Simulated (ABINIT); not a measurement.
Planning a run of ABINIT 10.8.3 on BN (R3m). The input:

```
acell 3*1.0 Angstrom
rprim 
  1.251121783212 0.722335498301 3.372934403305
  -1.251121783212 0.722335498301 3.372934403305
  -0.000000000000 -1.444670996678 3.372934403289
ntypat 2
znucl 5 7
natom 2
typat 1 2
xred 
  0.999671200000 0.999671200000 0.999671200000
  0.332761800000 0.332761800000 0.332761800000
pp_dirpath "pseudos"
pseudos "B.upf, N.upf"
ecut 36
ngkpt 4 4 4
nshiftk 1
shiftk 0 0 0
kptopt 1
chksymbreak 0
istwfk *1
occopt 1
irdwfk 1
optdriver 4
nband 12
gwcalctyp 28
ecutsigx 36
symsigma 0
nkptgw 13
kptgw 
  0.0000000000 0.0000000000 0.0000000000
  0.2500000000 0.0000000000 0.0000000000
  0.5000000000 0.0000000000 0.0000000000
  0.2500000000 0.2500000000 0.0000000000
  0.5000000000 0.2500000000 0.0000000000
  -0.2500000000 0.2500000000 0.0000000000
  0.5000000000 0.5000000000 0.0000000000
  0.2500000000 0.2500000000 0.2500000000
  0.5000000000 0.2500000000 0.2500000000
  -0.2500000000 0.2500000000 0.2500000000
  0.5000000000 0.5000000000 0.2500000000
  -0.2500000000 0.5000000000 0.2500000000
  0.5000000000 0.5000000000 0.5000000000
bdgw 
  1 10
  1 10
  1 10
  1 10
  1 10
  1 10
  1 10
  1 10
  1 10
  1 10
  1 10
  1 10
  1 10
ecuteps 3.2
irdscr 1
ppmodel 1
irdqps 1
indata_prefix "in"
outdata_prefix "out"
tmpdata_prefix "tmp"
```

```sh
OMP_NUM_THREADS=1 mpirun -n 4 abinit run.abi > log
```

**Question.** How long will it take on 4 MPI ranks of Arm Neoverse N1, shared host, and how much memory?

It took 28 s; on shared hardware allow 14 s to 56 s. Peak host memory was 0.87 GiB.

[Paths, hosts, dates, memory and timing lines, banners, echoed tables and standing remarks are left out of the program output.]

[Logs are printed without paths, hosts, clocks, repeated set-up lines and the standing remarks that a program may print on its own settings, such as how far it seeks lower states.]

[Runs of the session that timed out or met a known fault of the program may be left out.]

[Hosts, paths, dates, database ids (printed as entryN), source tags and the programs' standing remarks are cut or masked in the printed files.]

[G0W0 gaps are taken among the corrected bands and points alone; a level outside them can change the order at an edge.]

[Where the unnamed code stands beside ABINIT at settings called matched, ABINIT's density can come from a denser mesh and the files from another edition; pairs whose starting gaps differed by over 0.03 eV were left out, so agreement reads better than it is.]
